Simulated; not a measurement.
# WC (Qusongite, P-6m2): cost and accuracy of phonon frequencies, part 3 of 3

Wanted: the same phonon run on WC (Qusongite, P-6m2) at several levels of theory.

DFT PBEsol, scalar-relativistic, plane waves, PAW (the session's first sound run).

So far, highest optical mode at the zone centre (no LO-TO term) (cm⁻¹): step 4 (phonons at this level, cutoff 420 eV, spin none, PBEsol, PAW) 616; step 6 (LDA, PAW, cell volume -1.6 %) 627; step 8 (PBE, PAW, cell volume +2.3 %) 598.

### 10. Phonons at this level, cutoff 420 eV, spin none (run 4)

Level of this step: DFT PBE+D3(BJ), scalar-relativistic, plane waves, PAW.

Phonons at this level's own cell.

Contents of input.yaml:

```yaml
crystal:
  lattice:
    - [2.9019116564, 0.0, 0.0]
    - [-1.4509558282, 2.513129214, 0.0]
    - [0.0, 0.0, 2.8328288076]
  atoms:
    - { symbol: W, position: [0.0, 0.0, 0.0] }
    - { symbol: C, position: [0.6666666667, 0.3333333333, 0.5] }
kpoints:
  mp_grid: { grid: [18, 18, 16] }
hamiltonian:
  xc: pbe
  dispersion: d3bj
scf:
  occupations: { method: methfessel_paxton, width: 0.2 }
output:
  eigenvalues: true
phonons:
  method: dfpt
```

Started as:

```
$ dft run input.yaml --threads 4 --pin off --max-ram 16384MiB --backend cpu --events-out ev --progress --plain --runs-dir out
```

Numbers of over 12 decimals in the logs are rounded to 6 here.

The log of the run:

```text
[...]
Crystal: 2 atoms, lattice volume = 20.659 Å³
Basis set: ecut = 420 eV, 405 PW (Γ), exchange–correlation on 40×40×40 points (8 copies of the dense FFT grid, shifted against one another)
Bands: 13, of which v1, the nominal top of the filled ones, is band 9 counted from 1 (8 counted from 0)
Symmetry: 12 space group operations
k-points: 819 of 5184 (irreducible under 4 space group operations, time reversal used)
[...]
ASR residual: 2.524e-5 → 0.000e0 eV/Å²; symmetrization residual: 3.776e-6 eV/Å²
  pairwise dispersion correction: d3bj (s6 = 1.0, s8 = 0.7875, a1 = 0.4289, a2_bohr = 4.4407), with the weights of each atom's references fixed at the reference crystal's, and the forces and stress that the weights' published response gives there kept as a pressure on the atom's counted neighbours (hamiltonian.dispersion)
  ASR residual per site (eV/Å²): 2.52e-5 1.24e-5
  Γ frequencies (cm⁻¹): 0.00 0.00 0.00 591.36 615.63 615.63
[...]
[key lines of the parts left out:]
SCF converged after 8 iterations
Free energy (F): -10636.978167 eV
Fermi energy:    20.690737 eV
```

It took 26 s on 4 threads of Arm Neoverse V1, shared host; peak memory 0.89 GiB.

Patterns of degenerate modes are one choice out of their space. Modes at Γ, with each element's share of the kinetic energy:

| mode | frequency (cm⁻¹) | symmetry | W % | C % |
| --- | --- | --- | --- | --- |
| 1 | 0.0 | acoustic | 94 | 6 |
| 2 | 0.0 | acoustic | 94 | 6 |
| 3 | 0.0 | acoustic | 94 | 6 |
| 4 | 591.4 | A2'' | 6 | 94 |
| 5 | 615.6 | E' | 6 | 94 |
| 6 | 615.6 | E' | 6 | 94 |

The highest optical mode at the zone centre (no LO-TO term) is 615.6 cm⁻¹, -0.8 cm⁻¹ against the base run, at a volume +0.4 % from the base. Acoustic zeros apart, the lowest mode solved is real, 591 cm⁻¹.

### 11. Relaxation at the next level, cutoff 500 eV, spin none

The meta-GGA r2SCAN uses the kinetic energy density and often gives cells nearer experiment than a GGA. The cell is relaxed at this level first, starting from the base cell; the level goes from PBEsol, PAW to r2SCAN, PAW, with a cutoff of 500 eV.

This step: DFT r2SCAN, scalar-relativistic, plane waves, PAW.

Contents of input.yaml:

```yaml
crystal:
  lattice:
    - [2.898410198, 0.0, 0.0]
    - [-1.449205099, 2.5100968621, 0.0]
    - [0.0, 0.0, 2.8277797076]
  atoms:
    - { symbol: W, position: [0.0, 0.0, 0.0] }
    - { symbol: C, position: [0.6666666667, 0.3333333333, 0.5] }
kpoints:
  mp_grid: { grid: [18, 18, 16] }
hamiltonian:
  xc: r2scan
scf:
  occupations: { method: methfessel_paxton, width: 0.2 }
output:
  forces: true
  stress: true
  eigenvalues: true
relax:
  adjacent_minimum: "off"
  f_tol: 0.001
  max_steps: 60
  cell: { stress_tol: 0.01 }
```

The log of the run:

```text
[...]
Crystal: 2 atoms, lattice volume = 20.573 Å³
Basis set: ecut = 500 eV, 527 PW (Γ), exchange–correlation on 96×96×96 points (64 copies of the dense FFT grid, shifted against one another)
Bands: 13, of which v1, the nominal top of the filled ones, is band 9 counted from 1 (8 counted from 0)
Symmetry: 12 space group operations
[...]
k-points: 333 of 5184 (time reversal used)
[...]
k-point 332: bands = [... 5 lower, 12.9811, 14.7584, 18.6658, 19.6607, 24.9316, 26.9978, 28.2677, 30.1310]
--- Relaxed structure (4 steps of the walk, 4 accepted, 1 SCFs on fresh bases) ---
[...]
cell:  # Å, volume = 20.8302 Å³
    - [2.912055, 0, 0]
    - [-1.456027, 2.521913, 3.598848023010101e-19]
    - [0, 4.0543253784157457e-19, 2.836379]
  atoms:
    - { symbol: W, position: [-3.700743415524895e-17, 0, 0] }
    - { symbol: C, position: [0.666667, 0.333333, 0.5] }
[key lines of the parts left out:]
SCF converged after 6 iterations
Free energy (F): -10649.322739 eV
Fermi energy:    20.378233 eV
P = ⅓ Tr σ = -0.0022 GPa (-0.022 kbar)
```

Elapsed: 27 s, on 4 threads; peak memory 0.52 GiB.

Step by step:

| step | energy less that of the first step (eV) | largest force component (eV/Å) | pressure (GPa) | volume (Å³) |
| --- | --- | --- | --- | --- |
| 1 | 0.0000 | 0.0000 | 5.08 | 20.57 |
| 2 | -0.0008 | 0.0000 | -2.82 | 21.00 |
| 3 | -0.0039 | 0.0000 | -0.19 | 20.84 |
| 4 | -0.0039 | 0.0000 | 0.00 | 20.83 |
| 5* | -0.0041 | 0.0000 | 0.00 | 20.83 |

Relaxation steps marked * repeat the geometry before them on a plane-wave basis chosen anew for their cell, so energy and pressure can jump there.

The run keeps the 12 symmetry operations that it works with, so distortions that break them were not tested.

| conventional cell, symmetrised | before | after | change |
| --- | --- | --- | --- |
| a (Å) | 2.898 | 2.912 | +0.5 % |
| b (Å) | 2.898 | 2.912 | +0.5 % |
| c (Å) | 2.828 | 2.836 | +0.3 % |
| volume (Å³/atom) | 10.29 | 10.42 | +1.3 % |

Final coordinates:

```
W C
1.0
     2.91205    0.00000    0.00000
    -1.45603    2.52191    0.00000
     0.00000    0.00000    2.83638
W C
1 1
Direct
  0.00000 0.00000 0.00000
  0.66667 0.33333 0.50000
```

The volume is 10.42 Å³/atom, +1.3 % against the base level.

The cell grew by 1.3 % in volume.

### 12. Phonons at this level, cutoff 500 eV, spin none

Phonons at this level's own cell.

input.yaml, the sections that differ from step 11:

```yaml
crystal:
  lattice:
    - [2.9120546767, 0.0, 0.0]
    - [-1.4560273383, 2.5219133272, 0.0]
    - [0.0, 0.0, 2.8363785971]
  atoms:
    - { symbol: W, position: [0.0, 0.0, 0.0] }
    - { symbol: C, position: [0.6666666667, 0.3333333333, 0.5] }
output:
  eigenvalues: true
phonons:
  method: dfpt
# kpoints, hamiltonian, scf: as in step 11
# relax: removed
```

The log of the run:

```text
[...]
Crystal: 2 atoms, lattice volume = 20.830 Å³
Basis set: ecut = 500 eV, 539 PW (Γ), exchange–correlation on 120×120×120 points (125 copies of the dense FFT grid, shifted against one another)
Bands: 13, of which v1, the nominal top of the filled ones, is band 9 counted from 1 (8 counted from 0)
Symmetry: 12 space group operations
k-points: 1379 of 5184 (irreducible under 2 space group operations, time reversal used)
[...]
k-point 2: bands = [... 5 lower, 15.6676, 17.0767, 17.0767, 20.5108, 22.6635, 22.6635, 26.8593, 26.8593]
  k-point 1378: bands = [... 5 lower, 13.6176, 16.2856, 16.9748, 19.7421, 21.8020, 23.4446, 25.3643, 28.9787]
[...]
ASR residual: 2.200e-4 → 0.000e0 eV/Å²; symmetrization residual: 3.850e-6 eV/Å²
  ASR residual per site (eV/Å²): 1.02e-4 2.20e-4
  Γ frequencies (cm⁻¹): 0.00 0.00 0.00 569.22 614.60 614.60
[...]
[key lines of the parts left out:]
SCF converged after 9 iterations
Free energy (F): -10649.322739 eV
Fermi energy:    20.378235 eV
```

Elapsed: 2.9 min, on 4 threads; peak memory 1.7 GiB.

The highest optical mode at the zone centre (no LO-TO term) is 614.6 cm⁻¹, -1.8 cm⁻¹ against the base run, at a volume +1.3 % from the base. Acoustic zeros apart, the lowest mode solved is real, 569 cm⁻¹.

### 13. Relaxation at the next level, cutoff 420 eV, spin spin-orbit

PBE is the common GGA; it tends to give cells a little large. Spin-orbit coupling is switched on, since it can soften modes where heavy elements set the states near the gap or the Fermi level. The cell is relaxed at this level first, starting from the base cell; the level goes from PBEsol, PAW to PBE+SOC, PAW. More than one thing changes, so a shift can't be laid on one alone.

This step: DFT PBE, spin-orbit coupling, plane waves, PAW.

Contents of input.yaml:

```yaml
crystal:
  lattice:
    - [2.898410198, 0.0, 0.0]
    - [-1.449205099, 2.5100968621, 0.0]
    - [0.0, 0.0, 2.8277797076]
  atoms:
    - { symbol: W, position: [0.0, 0.0, 0.0] }
    - { symbol: C, position: [0.6666666667, 0.3333333333, 0.5] }
kpoints:
  mp_grid: { grid: [18, 18, 16] }
hamiltonian:
  xc: pbe
  pseudopotentials: { kind: paw_fr }
scf:
  occupations: { method: methfessel_paxton, width: 0.2 }
output:
  forces: true
  stress: true
  eigenvalues: true
magnetization:
  noncollinear: true
  spin_orbit: true
relax:
  adjacent_minimum: "off"
  f_tol: 0.001
  max_steps: 60
  cell: { stress_tol: 0.01 }
```

The log of the run:

```text
[...]
non-collinear run that drives no moment, with spin-orbit: no starting moment large enough to seed its density (crystal.atoms[].spin), no starting occupations that ask for one, no magnetisation constraint and no magnetic field, so the semilocal B_xc is pinned to zero
Crystal: 2 atoms, lattice volume = 20.573 Å³
[...]
--- Relaxed structure (6 steps of the walk, 6 accepted, 2 SCFs on fresh bases) ---
[...]
cell:  # Å, volume = 21.0305 Å³
    - [2.920838, 0, 0]
    - [-1.460419, 2.529520, 6.661266870014371e-19]
    - [0, 7.504330038619001e-19, 2.846455]
  atoms:
    - { symbol: W, position: [-3.7007434155248937e-17, 0, 0] }
    - { symbol: C, position: [0.666667, 0.333333, 0.500000] }
[key lines of the parts left out:]
SCF converged after 6 iterations
Magnetization: |M| = 0.0000 μB,  M = (+0.0000, +0.0000, +0.0000) μB
Free energy (F): -10660.680050 eV
Fermi energy:    20.284260 eV
P = ⅓ Tr σ = 0.0009 GPa (0.009 kbar)
```

Elapsed: 83 s, on 4 threads; peak memory 0.69 GiB.

The volume is 10.52 Å³/atom, +2.2 % against the base level.

### 14. Phonons at this level, cutoff 420 eV, spin spin-orbit

Phonons at this level's own cell.

input.yaml, the sections that differ from step 13:

```yaml
crystal:
  lattice:
    - [2.9208376107, 0.0, 0.0]
    - [-1.4604188053, 2.5295195712, 0.0]
    - [0.0, 0.0, 2.8464546194]
  atoms:
    - { symbol: W, position: [0.0, 0.0, 0.0] }
    - { symbol: C, position: [0.6666666667, 0.3333333333, 0.5] }
output:
  eigenvalues: true
phonons:
  method: dfpt
# kpoints, hamiltonian, scf, magnetization: as in step 13
# relax: removed
```

The log of the run:

```text
[...]
Crystal: 2 atoms, lattice volume = 21.031 Å³
Basis set: ecut = 420 eV, 405 PW (Γ), exchange–correlation on 40×40×40 points (8 copies of the dense FFT grid, shifted against one another)
Bands: 26, of which v1, the nominal top of the filled ones, is band 18 counted from 1 (17 counted from 0)
Symmetry: 12 space group operations + 12 with time reversal
[...]
k-point 2: bands = [... 14 lower, 17.3006, 17.3006, 20.3541, 20.3541, 22.3115, 22.3154, 22.3154, 22.7640, ... 4 higher]
  k-point 818: bands = [... 14 lower, 18.0785, 18.2784, 19.0065, 19.1850, 25.0743, 25.1705, 25.3882, 25.8166, ... 4 higher]
[...]
ASR residual: 1.137e-4 → 0.000e0 eV/Å²; symmetrization residual: 2.515e-6 eV/Å²
  ASR residual per site (eV/Å²): 1.14e-4 6.08e-5
  Γ frequencies (cm⁻¹): 0.00 0.00 0.00 567.86 600.46 600.46
[...]
[key lines of the parts left out:]
SCF converged after 9 iterations
Magnetization: |M| = 0.0000 μB,  M = (+0.0000, +0.0000, +0.0000) μB
Free energy (F): -10660.680050 eV
Fermi energy:    20.284261 eV
```

The job ended after 2 min (4 threads; peak memory 2.6 GiB; 7.6 min of CPU time).

Patterns of degenerate modes are one choice out of their space. The modes at Γ (shares of kinetic energy by element, %):

| mode | frequency (cm⁻¹) | symmetry | W % | C % |
| --- | --- | --- | --- | --- |
| 1 | 0.0 | acoustic | 94 | 6 |
| 2 | 0.0 | acoustic | 94 | 6 |
| 3 | 0.0 | acoustic | 94 | 6 |
| 4 | 567.9 | A2'' | 6 | 94 |
| 5 | 600.5 | E' | 6 | 94 |
| 6 | 600.5 | E' | 6 | 94 |

The highest optical mode at the zone centre (no LO-TO term) is 600.5 cm⁻¹, -15.9 cm⁻¹ against the base run, at a volume +2.2 % from the base. Acoustic zeros apart, the lowest mode solved is real, 568 cm⁻¹.

### 15. Comparing the runs

Times are for 4 threads of Arm Neoverse V1, shared host. The runs compared:

| no. | level | highest optical mode at the zone centre (no LO-TO term) (cm⁻¹) | volume per atom (Å³) | lowest optical zone-centre mode (cm⁻¹) | time | memory (GiB) |
| --- | --- | --- | --- | --- | --- | --- |
| 1 | PBEsol, PAW | 616.4 | 10.29 | 592.1 | 25 s | 0.89 |
| 2 | LDA, PAW | 626.9 | 10.13 | 601.4 | 25 s | 0.87 |
| 3 | PBE, PAW | 597.8 | 10.52 | 567.2 | 26 s | 0.90 |
| 4 | PBE+D3(BJ), PAW | 615.6 | 10.33 | 591.4 | 26 s | 0.89 |
| 5 | r2SCAN, PAW | 614.6 | 10.42 | 569.2 | 2.9 min | 1.7 |
| 6 | PBE+SOC, PAW | 600.5 | 10.52 | 567.9 | 2 min | 2.6 |

### 16. The ladder

All rungs together, with their cost.

Cost is the CPU time of the rung's last relaxation and its phonon run. Ladder, by row:

| level | volume (Å³/atom) | gap on mesh (eV) | highest optical mode at Γ (cm⁻¹) | lowest solved mode, acoustic zeros apart (cm⁻¹) | highest frequency (cm⁻¹) | zero-point energy (eV/cell) | mean ε∞ | core-minutes |
| --- | --- | --- | --- | --- | --- | --- | --- | --- |
| PBEsol, PAW | 10.29 | 0 | 616.4 | 592.1 | – | – | – | 1.9 |
| LDA, PAW | 10.13 | 0 | 626.9 | 601.4 | – | – | – | 2.9 |
| PBE, PAW | 10.53 | 0 | 597.8 | 567.2 | – | – | – | 2.9 |
| PBE+D3(BJ), PAW | 10.33 | 0 | 615.6 | 591.4 | – | – | – | 2.6 |
| r2SCAN, PAW | 10.41 | 0 | 614.6 | 569.2 | – | – | – | 12.9 |
| PBE+SOC, PAW | 10.52 | 0 | 600.5 | 567.9 | – | – | – | 13 |

### 17. What came out

```
highest optical mode at the zone centre (no LO-TO term), PBEsol, PAW     : 616 cm⁻¹
highest optical mode at the zone centre (no LO-TO term), LDA, PAW        : 627 cm⁻¹
highest optical mode at the zone centre (no LO-TO term), PBE, PAW        : 598 cm⁻¹
highest optical mode at the zone centre (no LO-TO term), PBE+D3(BJ), PAW : 616 cm⁻¹
highest optical mode at the zone centre (no LO-TO term), r2SCAN, PAW     : 615 cm⁻¹
highest optical mode at the zone centre (no LO-TO term), PBE+SOC, PAW    : 600 cm⁻¹
```

What this shows: By the CPU time of the phonon run, the cheapest rung within 2 % of the dearest one (r2SCAN, PAW, 615 cm⁻¹) in this frequency is PBEsol, PAW (616 cm⁻¹). Cost alone does not say which rung is right; that takes a measurement or a higher method. Across the rungs the highest optical mode at the zone centre (no LO-TO term) spans 598 cm⁻¹ (PBE, PAW) to 627 cm⁻¹ (LDA, PAW), a spread of 4.7 % of the base value, while the cell spans 10.13 (LDA, PAW) to 10.52 Å³/atom (PBE, PAW). Rung by rung, a larger cell goes with a softer mode, which suggests that volume drives much of the spread. The phonon runs cost from 94 s (PBEsol, PAW) to 11 min (r2SCAN, PAW) of CPU time. The lowest optical mode at Γ spans 567 cm⁻¹ (PBE, PAW) to 601 cm⁻¹ (LDA, PAW). With no gap, or one that is small against the smearing, the frequencies hang on the k mesh and the smearing, most of all near Kohn anomalies. In the phonons the program treats the change of the C6 weights of the dispersion term with coordination only in part. These are harmonic frequencies at zero temperature: anharmonic shifts, linewidths and thermal expansion are left out.

[Logs are printed without paths, hosts, clocks, repeated set-up lines and the standing remarks that a program may print on its own settings, such as how far it seeks lower states.]

[Hosts, paths, dates, database ids (printed as entryN), source tags and the programs' standing remarks are cut or masked in the printed files.]
